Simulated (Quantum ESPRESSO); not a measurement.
# Angle-resolved view of monolayer HfNCl, strain -3 %, part 3 of 4

Aim: the bands that angle-resolved photoemission would see on monolayer HfNCl, strain -3 %, and the vacuum level. Spin–orbit coupling is left out of the bands unless a step names it.

Quantum ESPRESSO 7.5; DFT, PBEsol, plane waves, ultrasoft GBRV pseudopotentials, scalar-relativistic.

So far, gap on the k-mesh (eV): step 2 (relaxation) 2.39.

## 5. Bands by layer

The bands are solved at chosen points on the fixed potential, and their plane-wave coefficients give each state's share by layer.

File bands.in:

```
&control
  calculation = 'bands'
  prefix = 'pes'
  outdir = './tmp'
  pseudo_dir = './pp'
  verbosity = 'high'
/
&system
  ibrav = 0
  nat = 6
  ntyp = 3
  ecutwfc = 40.0
  ecutrho = 200.0
  occupations = 'smearing'
  nbnd = 32
  smearing = 'fd'
  degauss = 0.00147
/
&electrons
  conv_thr = 3.6e-08
  mixing_beta = 0.3
  electron_maxstep = 120
  mixing_mode = 'local-TF'
  diago_full_acc = .true.
/
ATOMIC_SPECIES
Cl 35.4500 cl_pbesol_v1.4.uspp.F.UPF
Hf 178.4900 hf_pbesol_v1.uspp.F.UPF
N 14.0070 n_pbesol_v1.2.uspp.F.UPF
CELL_PARAMETERS angstrom
 3.457649170 0.000000000 0.000000000
 -1.728824590 2.994410620 0.000000000
 0.000000000 0.000000000 21.205205690
ATOMIC_POSITIONS crystal
Cl 0.333333330 0.666666670 0.648420070
Hf 0.666666670 0.333333330 0.562905520
N 0.000000000 0.000000000 0.540132970
N 0.666666670 0.333333330 0.459867030
Hf 0.000000000 0.000000000 0.437094480
Cl 0.333333330 0.666666670 0.351579930
K_POINTS crystal
48
 0.33333333 0.33333333 0.00000000 1
 0.31666667 0.31666667 0.00000000 1
 0.30000000 0.30000000 0.00000000 1
 0.28333333 0.28333333 0.00000000 1
 0.26666667 0.26666667 0.00000000 1
 0.25000000 0.25000000 0.00000000 1
 ! [... 40 more points ...]
 0.36666667 0.26666667 0.00000000 1
 0.35000000 0.30000000 0.00000000 1
```

Command:

```sh
$ OMP_NUM_THREADS=1 mpirun -n 4 pw.x -nk 4 -in bands.in > bands.out
```

Output:

```text
[banner, memory and clock lines left out]
Program PWSCF v.7.5 starts

          URL

     Atomic positions and unit cell read from directory:
     ./tmp/pes.save/

     Message from routine setup:
     using ibrav=0 with symmetry is DISCOURAGED, use correct ibrav instead

     G-vector sticks info

     bravais-lattice index     =            0
     lattice parameter (alat)  =       6.5340  a.u.
     unit-cell volume          =    1481.6014 (a.u.)^3
     number of atoms/cell      =            6
     number of atomic types    =            3
     number of electrons       =        48.00
     number of Kohn-Sham states=           32
     kinetic-energy cutoff     =      40.0000  Ry
     charge density cutoff     =     200.0000  Ry
     Exchange-correlation= SLA  PW   PSX  PSC
                           (   1   4  10   8   0   0   0)

     celldm(1)=   6.534010  celldm(2)=   0.000000  celldm(3)=   0.000000
     celldm(4)=   0.000000  celldm(5)=   0.000000  celldm(6)=   0.000000

     crystal axes: (cart. coord. in units of alat)
               a(1) = (   1.000000   0.000000   0.000000 )
               a(2) = (  -0.500000   0.866025   0.000000 )
               a(3) = (   0.000000   0.000000   6.132839 )

     reciprocal axes: (cart. coord. in units 2 pi/alat)
               b(1) = (  1.000000  0.577351 -0.000000 )
               b(2) = (  0.000000  1.154701  0.000000 )
               b(3) = (  0.000000 -0.000000  0.163057 )

     PseudoPot. # 1 for Cl read from file:
     ./pp/cl_pbesol_v1.4.uspp.F.UPF
     Pseudo is Ultrasoft + core correction, Zval =  7.0
     Generated by new atomic code, or converted to UPF format
     Using radial grid of  909 points,  6 beta functions with:
                l(1) =   0
                l(2) =   0
                l(3) =   1
                l(4) =   1
                l(5) =   2
                l(6) =   2
     Q(r) pseudized with  8 coefficients,  rinner =    1.300   1.300   1.300
                                                       1.300   1.300

     PseudoPot. # 2 for Hf read from file:
     ./pp/hf_pbesol_v1.uspp.F.UPF
     Pseudo is Ultrasoft + core correction, Zval = 12.0
     Generated by new atomic code, or converted to UPF format
     Using radial grid of  921 points,  8 beta functions with:
                l(1) =   0
                l(2) =   0
                l(3) =   0
                l(4) =   1
                l(5) =   1
                l(6) =   2
                l(7) =   2
                l(8) =   3
     Q(r) pseudized with  6 coefficients,  rinner =    1.200   1.200   1.200
                                                       1.200   1.200   1.200
                                                       1.200

     PseudoPot. # 3 for N  read from file:
     ./pp/n_pbesol_v1.2.uspp.F.UPF
     Pseudo is Ultrasoft + core correction, Zval =  5.0
     Generated by new atomic code, or converted to UPF format
     Using radial grid of  729 points,  4 beta functions with:
                l(1) =   0
                l(2) =   0
                l(3) =   1
                l(4) =   1
     Q(r) pseudized with  8 coefficients,  rinner =    0.900   0.900   0.900

     atomic species   valence    mass     pseudopotential
     Cl                7.00    35.45000     Cl( 1.00)
     Hf               12.00   178.49000     Hf( 1.00)
     N                 5.00    14.00700     N ( 1.00)

     12 Sym. Ops., with inversion, found ( 6 have fractional translation)

                                    s                        frac. trans.

      isym =  1     identity

 cryst.   s( 1) = (     1          0          0      )
                  (     0          1          0      )
                  (     0          0          1      )

 cart.    s( 1) = (  1.0000000  0.0000000  0.0000000 )
                  (  0.0000000  1.0000000  0.0000000 )
                  (  0.0000000  0.0000000  1.0000000 )

      isym =  2     180 deg rotation - cart. axis [1,0,0]

 cryst.   s( 2) = (     1          0          0      )    f =(  0.3333333 )
                  (    -1         -1          0      )       ( -0.3333333 )
                  (     0          0         -1      )       (  0.0000000 )

 cart.    s( 2) = (  1.0000000  0.0000000  0.0000000 )    f =(  0.5000000 )
                  (  0.0000000 -1.0000000  0.0000000 )       ( -0.2886750 )
                  (  0.0000000  0.0000000 -1.0000000 )       (  0.0000000 )

      isym =  3     120 deg rotation - cryst. axis [0,0,1]

 cryst.   s( 3) = (     0          1          0      )
                  (    -1         -1          0      )
                  (     0          0          1      )

 cart.    s( 3) = ( -0.5000000 -0.8660258  0.0000000 )
                  (  0.8660250 -0.5000000  0.0000000 )
                  (  0.0000000  0.0000000  1.0000000 )

      isym =  4     120 deg rotation - cryst. axis [0,0,-1]

 cryst.   s( 4) = (    -1         -1          0      )
                  (     1          0          0      )
                  (     0          0          1      )

 cart.    s( 4) = ( -0.5000000  0.8660258  0.0000000 )
                  ( -0.8660250 -0.5000000  0.0000000 )
                  (  0.0000000  0.0000000  1.0000000 )

      isym =  5     180 deg rotation - cryst. axis [0,1,0]

 cryst.   s( 5) = (    -1         -1          0      )    f =(  0.3333333 )
                  (     0          1          0      )       ( -0.3333333 )
                  (     0          0         -1      )       (  0.0000000 )

 cart.    s( 5) = ( -0.5000000 -0.8660258  0.0000000 )    f =(  0.5000000 )
                  ( -0.8660250  0.5000000  0.0000000 )       ( -0.2886750 )
                  (  0.0000000  0.0000000 -1.0000000 )       (  0.0000000 )

      isym =  6     180 deg rotation - cryst. axis [1,1,0]

 cryst.   s( 6) = (     0          1          0      )    f =(  0.3333333 )
                  (     1          0          0      )       ( -0.3333333 )
                  (     0          0         -1      )       (  0.0000000 )

 cart.    s( 6) = ( -0.5000000  0.8660258  0.0000000 )    f =(  0.5000000 )
                  (  0.8660250  0.5000000  0.0000000 )       ( -0.2886750 )
                  (  0.0000000  0.0000000 -1.0000000 )       (  0.0000000 )

      isym =  7     inversion

 cryst.   s( 7) = (    -1          0          0      )    f =(  0.3333333 )
                  (     0         -1          0      )       ( -0.3333333 )
                  (     0          0         -1      )       (  0.0000000 )

 cart.    s( 7) = ( -1.0000000 -0.0000000  0.0000000 )    f =(  0.5000000 )
                  (  0.0000000 -1.0000000  0.0000000 )       ( -0.2886750 )
                  (  0.0000000  0.0000000 -1.0000000 )       (  0.0000000 )

[...]
5        Hf     tau(   5) = (  0.0000000  0.0000000  0.4370945  )
         6        Cl     tau(   6) = (  0.3333333  0.6666667  0.3515799  )

     number of k points=    48  Fermi-Dirac smearing, width (Ry)=  0.0015
                       cart. coord. in units 2pi/alat
        k(    1) = (   0.3333333   0.5773505   0.0000000), wk =   0.0416667
        k(    2) = (   0.3166667   0.5484830   0.0000000), wk =   0.0416667
        k(    3) = (   0.3000000   0.5196155   0.0000000), wk =   0.0416667
        k(    4) = (   0.2833333   0.4907480   0.0000000), wk =   0.0416667
        k(    5) = (   0.2666667   0.4618804   0.0000000), wk =   0.0416667
        k(    6) = (   0.2500000   0.4330129   0.0000000), wk =   0.0416667
        k(    7) = (   0.2333333   0.4041454   0.0000000), wk =   0.0416667
        k(    8) = (   0.2166667   0.3752779   0.0000000), wk =   0.0416667
        k(    9) = (   0.2000000   0.3464103   0.0000000), wk =   0.0416667
        k(   10) = (   0.1833333   0.3175428   0.0000000), wk =   0.0416667
        k(   11) = (   0.1666667   0.2886753   0.0000000), wk =   0.0416667
        k(   12) = (   0.1500000   0.2598077   0.0000000), wk =   0.0416667
        k(   13) = (   0.1333333   0.2309402   0.0000000), wk =   0.0416667
        k(   14) = (   0.1166667   0.2020727   0.0000000), wk =   0.0416667
        k(   15) = (   0.1000000   0.1732052   0.0000000), wk =   0.0416667
        k(   16) = (   0.0833333   0.1443376   0.0000000), wk =   0.0416667
[...]
cryst. coord.
[...]
k(   41) = (   0.4666667   0.0666667   0.0000000), wk =   0.0416667
        k(   42) = (   0.4500000   0.1000000   0.0000000), wk =   0.0416667
        k(   43) = (   0.4333333   0.1333333   0.0000000), wk =   0.0416667
        k(   44) = (   0.4166667   0.1666667   0.0000000), wk =   0.0416667
        k(   45) = (   0.4000000   0.2000000   0.0000000), wk =   0.0416667
        k(   46) = (   0.3833333   0.2333333   0.0000000), wk =   0.0416667
        k(   47) = (   0.3666667   0.2666667   0.0000000), wk =   0.0416667
        k(   48) = (   0.3500000   0.3000000   0.0000000), wk =   0.0416667

     Dense  grid:    70819 G-vectors     FFT dimensions: (  30,  30, 192)

     Smooth grid:    50591 G-vectors     FFT dimensions: (  27,  27, 162)

     Dynamical RAM for                 wfc:       3.09 MB

     Dynamical RAM for     wfc (w. buffer):       3.09 MB

     Dynamical RAM for           str. fact:       3.24 MB

     Dynamical RAM for           local pot:       0.00 MB

     Dynamical RAM for          nlocal pot:      10.05 MB

     Dynamical RAM for                qrad:       8.18 MB

     Dynamical RAM for          rho,v,vnew:       7.20 MB

     Dynamical RAM for           G-vectors:       4.44 MB

     Dynamical RAM for          h,s,v(r/c):       0.19 MB

     Dynamical RAM for          <psi|beta>:       0.05 MB

     Dynamical RAM for                 psi:       6.18 MB

     Dynamical RAM for                hpsi:       6.18 MB

     Dynamical RAM for                spsi:       6.18 MB

     Dynamical RAM for      wfcinit/wfcrot:       6.21 MB

     Dynamical RAM for           addusdens:     103.46 MB

     Check: negative core charge=   -0.000017

     The potential is recalculated from file :
     ./tmp/pes.save/charge-density

     negative rho (up, down):  2.433E-01 0.000E+00
     Starting wfcs are   42 randomized atomic wfcs

     Band Structure Calculation
     Davidson diagonalization with overlap

     Computing kpt #:     1  of    12 on this pool

     Computing kpt #:     2  of    12 on this pool

     Computing kpt #:     3  of    12 on this pool

     Computing kpt #:     4  of    12 on this pool

     Computing kpt #:     5  of    12 on this pool

     Computing kpt #:     6  of    12 on this pool

     Computing kpt #:     7  of    12 on this pool

     Computing kpt #:     8  of    12 on this pool

     Computing kpt #:     9  of    12 on this pool

     Computing kpt #:    10  of    12 on this pool

     Computing kpt #:    11  of    12 on this pool

     Computing kpt #:    12  of    12 on this pool

     ethr =  7.50E-11,  avg # of iterations = 56.1

     End of band structure calculation

          k = 0.3333 0.5774 0.0000 (  6324 PWs)   bands (ev):

   -60.2987 -60.2987 -29.3726 -29.3726 -29.2569 -29.1505 -29.0408 -29.0408
   -14.0094 -14.0061 -12.0133 -12.0133  -4.3540  -4.3540  -3.5559  -3.5109
    -3.5109  -2.9236  -2.9037  -2.0526  -2.0526  -1.0874  -1.0874   0.0559
     2.8080   3.8231   5.6511   5.6511   6.6171   6.8258   7.6093   7.6093

          k = 0.3167 0.5485 0.0000 (  6310 PWs)   bands (ev):

   -60.2994 -60.2982 -29.3763 -29.3723 -29.2522 -29.1475 -29.0481 -29.0336
   -14.0121 -14.0093 -12.0618 -11.9736  -4.4596  -4.2535  -3.6462  -3.5016
    -3.3953  -2.9409  -2.9293  -2.1168  -1.9462  -1.2015  -0.9770   0.0508
     2.8315   3.8473   5.6262   5.6791   6.5855   6.7974   7.5047   7.6974

          k = 0.3000 0.5196 0.0000 (  6316 PWs)   bands (ev):

   -60.3002 -60.2978 -29.3827 -29.3729 -29.2404 -29.1388 -29.0558 -29.0263
   -14.0207 -14.0190 -12.1211 -11.9416  -4.5380  -4.1871  -3.7395  -3.4302
    -3.2746  -3.0063  -2.9887  -2.1184  -1.8257  -1.2945  -0.8940   0.0345
     2.9043   3.9198   5.6058   5.7052   6.4947   6.7124   7.4075   7.7548

          k = 0.2833 0.4907 0.0000 (  6341 PWs)   bands (ev):

   -60.3013 -60.2975 -29.3883 -29.3726 -29.2250 -29.1260 -29.0636 -29.0190
   -14.0361 -14.0356 -12.1907 -11.9192  -4.5855  -4.1500  -3.7996  -3.3393
    -3.2050  -3.0669  -3.0569  -2.0703  -1.7183  -1.3549  -0.8426   0.0037
     3.0298   4.0384   5.5827   5.7231   6.3673   6.5841   7.3216   7.7854

          k = 0.2667 0.4619 0.0000 (  6345 PWs)   bands (ev):

[...]
k = 0.2500 0.4330 0.0000 (  6337 PWs)   bands (ev):

[...]
k = 0.2333 0.4041 0.0000 (  6331 PWs)   bands (ev):

[...]
k = 0.2167 0.3753 0.0000 (  6333 PWs)   bands (ev):

[...]
k = 0.2000 0.3464 0.0000 (  6321 PWs)   bands (ev):

[...]
k = 0.1833 0.3175 0.0000 (  6335 PWs)   bands (ev):

[...]
k = 0.1667 0.2887 0.0000 (  6339 PWs)   bands (ev):

[...]
k = 0.1500 0.2598 0.0000 (  6359 PWs)   bands (ev):

[...]
k = 0.1333 0.2309 0.0000 (  6359 PWs)   bands (ev):

[...]
k = 0.1167 0.2021 0.0000 (  6359 PWs)   bands (ev):

[...]
k = 0.1000 0.1732 0.0000 (  6363 PWs)   bands (ev):

[...]
k = 0.0833 0.1443 0.0000 (  6377 PWs)   bands (ev):

[...]
k = 0.4667 0.3464 0.0000 (  6300 PWs)   bands (ev):

[...]
k = 0.4500 0.3753 0.0000 (  6306 PWs)   bands (ev):

[...]
k = 0.4333 0.4041 0.0000 (  6304 PWs)   bands (ev):

[...]
k = 0.4167 0.4330 0.0000 (  6302 PWs)   bands (ev):

[...]
k = 0.4000 0.4619 0.0000 (  6294 PWs)   bands (ev):

[...]
k = 0.3833 0.4907 0.0000 (  6290 PWs)   bands (ev):

[...]
k = 0.3667 0.5196 0.0000 (  6308 PWs)   bands (ev):

   -60.3000 -60.2978 -29.3823 -29.3804 -29.2372 -29.1387 -29.0530 -29.0286
   -14.0182 -14.0174 -12.1075 -11.9483  -4.6335  -4.1055  -3.6818  -3.5666
    -3.1912  -2.9815  -2.9601  -2.1695  -1.8102  -1.3516  -0.8300   0.0346
     2.8956   3.9155   5.6092   5.6998   6.5085   6.7360   7.3303   7.8044

          k = 0.3500 0.5485 0.0000 (  6306 PWs)   bands (ev):

   -60.2994 -60.2982 -29.3751 -29.3745 -29.2517 -29.1474 -29.0474 -29.0342
   -14.0118 -14.0091 -12.0588 -11.9757  -4.4844  -4.2295  -3.6116  -3.5670
    -3.3649  -2.9402  -2.9219  -2.1277  -1.9408  -1.2165  -0.9610   0.0508
     2.8304   3.8467   5.6264   5.6785   6.5879   6.8008   7.4852   7.7130

     XML data file, pseudopotentials, collected wavefunctions

                                        0.00s GPU  (     668 calls)
```

It took 75 s on 4 MPI ranks of Intel Xeon at 2.70GHz, shared host; 4.9 min of CPU time.

A(k,E), total over k along the path and E. Zero: valence-band maximum.

Ten even steps from '0' (0.10 eV⁻¹) to '9' (4.43 eV⁻¹), each cell a mean:
```
555542224665456754445655666555
111345544468887533333455532111
000234444445554444566533222000
122122334566666654321222211221
111210000112221100000000022111
222000000000000000000000001222
000000000000000000000000000000
000000000000000000000000000000
000000000000000000000000000000
000000000011111000000000000000
222111122222222222111111111222
112222211111211111233455544311
433343223469997533344332222234
345567887763236777764433334543
554444556532223565567765665455
432344566432222466433478765434
789755554567777545665555577887
766677655667876665577655556777
554455545554445544322333333345
222222221100000112222111111222
000000000000000000001222222000
000000000000000000000000000000
```
Columns: k along the path (Å⁻¹) from 0 to 2.87; rows upwards: E (eV) from -6.51 to 5.54.

A(k,E), top over k along the path and E. Zero: valence-band maximum.

Values in eV⁻¹, 12 rows by 16 columns, each cell a mean:
```
0.48 0.51 0.50 0.42 0.51 0.81 0.83 0.86 0.70 0.48 0.52 0.60 0.66 0.68 0.53 0.48
0.09 0.16 0.29 0.44 0.53 0.56 0.67 0.59 0.53 0.52 0.47 0.38 0.29 0.21 0.16 0.09
0.15 0.13 0.09 0.08 0.15 0.24 0.30 0.27 0.18 0.10 0.06 0.05 0.07 0.11 0.13 0.15
0.09 0.04 0.02 0.03 0.03 0.04 0.05 0.04 0.04 0.03 0.03 0.02 0.02 0.03 0.05 0.09
0.02 0.02 0.02 0.03 0.04 0.04 0.05 0.05 0.04 0.03 0.03 0.03 0.02 0.02 0.02 0.02
0.06 0.06 0.07 0.11 0.18 0.21 0.22 0.21 0.19 0.14 0.08 0.07 0.07 0.07 0.06 0.06
0.19 0.21 0.26 0.26 0.32 0.63 1.05 0.83 0.43 0.33 0.31 0.27 0.24 0.23 0.20 0.19
0.44 0.57 0.72 0.91 1.09 1.05 0.58 0.83 1.14 0.97 0.95 0.80 0.69 0.61 0.48 0.43
0.86 0.75 0.73 0.80 0.83 0.55 0.46 0.49 0.68 0.84 0.63 0.75 0.90 0.96 0.98 0.88
1.06 1.11 1.04 0.82 0.51 0.56 0.75 0.66 0.50 0.65 0.94 0.89 0.76 0.81 0.98 1.05
0.51 0.44 0.37 0.33 0.31 0.25 0.18 0.21 0.29 0.29 0.27 0.28 0.34 0.34 0.39 0.50
0.06 0.06 0.05 0.04 0.04 0.03 0.03 0.03 0.04 0.04 0.07 0.15 0.20 0.18 0.10 0.06
```
Columns: k along the path (Å⁻¹) from 0 to 2.87; rows upwards: E (eV) from -6.51 to 5.54.

(Part 3 of 4 ends here.)

[Logs are printed without paths, hosts, clocks, repeated set-up lines and the standing remarks that a program may print on its own settings, such as how far it seeks lower states.]

[Hosts, paths, dates, database ids (printed as entryN), source tags and the programs' standing remarks are cut or masked in the printed files.]

[Maps of the electrostatic potential energy from the unnamed code leave out the sawtooth potential of an applied field or a dipole correction, so their vacuum need not be flat; work functions include it.]
